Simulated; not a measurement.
Consider RbFe2As2, space group I4/mmm.

```yaml
crystal:
  lattice:
    - [-1.81906, 1.81906, 7.71132]
    - [3.63811, -3.63811, 15.42264]
    - [1.81906, 1.81906, -7.71132]
  atoms:
    - { symbol: Rb, position: [0.00000, 0.00000, 0.00000] }
    - { symbol: Rb, position: [0.00000, 0.50000, 0.00000] }
    - { symbol: Fe, position: [0.75000, 0.12500, 0.50000] }
    - { symbol: Fe, position: [0.75000, 0.62500, 0.50000] }
    - { symbol: Fe, position: [0.25000, 0.37500, 0.50000] }
    - { symbol: Fe, position: [0.25000, 0.87500, 0.50000] }
    - { symbol: As, position: [0.34953, 0.17476, 0.00000] }
    - { symbol: As, position: [0.34953, 0.67476, 0.00000] }
    - { symbol: As, position: [0.65047, 0.32524, 0.00000] }
    - { symbol: As, position: [0.65047, 0.82524, 0.00000] }
```

Level of theory: PBEsol; plane-wave spin-polarised DFT, collinear, PAW, self-consistent single point; PAW set soft_1. Settings: cutoff 420 eV, 16×8×16 k-mesh, Fermi-Dirac occupations, smearing width 0.1 eV, search for lower states off, initial order antiferro q=(0,1/2,0) +-+-, supercell matrix ([1, 0, 0], [0, 2, 0], [0, 0, 1]), start orbitals atoms, PAW set soft 1, starting moments 0 0 2.8 -2.8 2.8 -2.8 0 0 0 0 μB. Functional: PBEsol. The cell is a computed entry of a database, at its computed volume; whether it is the phase that this substance takes at low temperature was not checked, so the results belong to this structure alone. The program's own search for lower states was off in the run that this rests on.

Q: What does the calculation give for the site moment?

Opposed moments of equal size cancel, so the cell has no net moment. Symmetry leaves 3 kinds of site among the 10 atoms, and equivalent atoms carry values of equal size. Of the site moment by atom, the largest in size is 1.59 μB, on Fe3.

Site moment by atom:

```
atom  site moment (μB)
 Rb1              0.00
 Rb2              0.00
 Fe3              1.59
 Fe4             -1.59
 Fe5              1.59
 Fe6             -1.59
 As7             -0.04
 As8              0.04
 As9             -0.04
As10              0.04
```

Run time: 4.6 min on 4 threads of Intel Xeon Platinum 8488C (Sapphire Rapids), shared host (SCF, PBEsol, spin-polarised, RbFe2As2, 10 atoms, k-mesh 16×8×16, cutoff 420 eV).

[Logs and program files are shortened in this print: banners, set-up blocks, solver, clock and traceback lines can be left out without a mark of their own.]

[Logs are printed without paths, hosts, clocks, repeated set-up lines and the standing remarks that a program may print on its own settings, such as how far it seeks lower states.]

[Hosts, paths, dates, database ids (printed as entryN), source tags and the programs' standing remarks are cut or masked in the printed files.]

[Where a cell is said to come from a database of computed structures, the database is the Materials Project.]
